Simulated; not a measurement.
An input for the program (CsSn2Br5 (I4/mcm)):

```yaml
crystal:
  lattice:
    - [-4.2415, 4.2415, 7.64]
    - [4.2415, -4.2415, 7.64]
    - [4.2415, 4.2415, -7.64]
  atoms:
    - { symbol: Cs, position: [0.75, 0.75, 0.0] }
    - { symbol: Cs, position: [0.25, 0.25, 0.0] }
    - { symbol: Sn, position: [0.8191, 0.3191, 0.1382] }
    - { symbol: Sn, position: [0.3191, 0.1809, 0.5] }
    - { symbol: Sn, position: [0.1809, 0.6809, 0.8618] }
    - { symbol: Sn, position: [0.6809, 0.8191, 0.5] }
    - { symbol: Br, position: [0.5, 0.5, 0.0] }
    - { symbol: Br, position: [0.0, 0.0, 0.0] }
    - { symbol: Br, position: [0.7886, 0.2886, 0.8204] }
    - { symbol: Br, position: [0.2886, 0.4682, 0.5] }
    - { symbol: Br, position: [0.4682, 0.9682, 0.1796] }
    - { symbol: Br, position: [0.9682, 0.7886, 0.5] }
    - { symbol: Br, position: [0.7114, 0.5318, 0.5] }
    - { symbol: Br, position: [0.2114, 0.7114, 0.1796] }
    - { symbol: Br, position: [0.0318, 0.2114, 0.5] }
    - { symbol: Br, position: [0.5318, 0.0318, 0.8204] }
kpoints:
  mp_grid: { grid: [2, 2, 2] }
hamiltonian:
  xc: lda
scf:
  occupations: { method: fixed }
gw:
  n_empty_bands: 1065
  ecut_chi: 90.0
  qp_bands: [v4, c4]
  qp_kpoints: band_edges
  screening: { model: contour_deformation }
```

```sh
dft run input.yaml --threads 3 --pin off --max-ram 92160MiB --backend cuda --events-out ev --progress --plain --runs-dir out --devices 1 --max-vram 13GiB  # rebuilt from the run's record
```

Question: How long will it take on 1 × NVIDIA H100 80GB HBM3 (shared by 6 runs) with 3 threads of AMD EPYC 7R13 (Zen 3), shared host, and how much memory?

It took 31 s; on shared hardware allow 16 s to 62 s. Peak host memory was 3.2 GiB. The sizes that set the cost: 10805 plane waves a state, 4 irreducible k points, 1137 bands summed, 1071 plane waves in the screening and 7 SCF cycles.

The screening grows as filled bands × empty bands × pairs of k points, times the square of the screening basis for the matrix.

[Paths, hosts, dates, memory and timing lines, banners, echoed tables and standing remarks are left out of the program output.]

[Logs are printed without paths, hosts, clocks, repeated set-up lines and the standing remarks that a program may print on its own settings, such as how far it seeks lower states.]

[Runs of the session that timed out or met a known fault of the program may be left out.]

[Cells called generated may have been cut or substituted from an entry of the Crystallography Open Database or the Materials Project.]

[Hosts, paths, dates, database ids (printed as entryN), source tags and the programs' standing remarks are cut or masked in the printed files.]
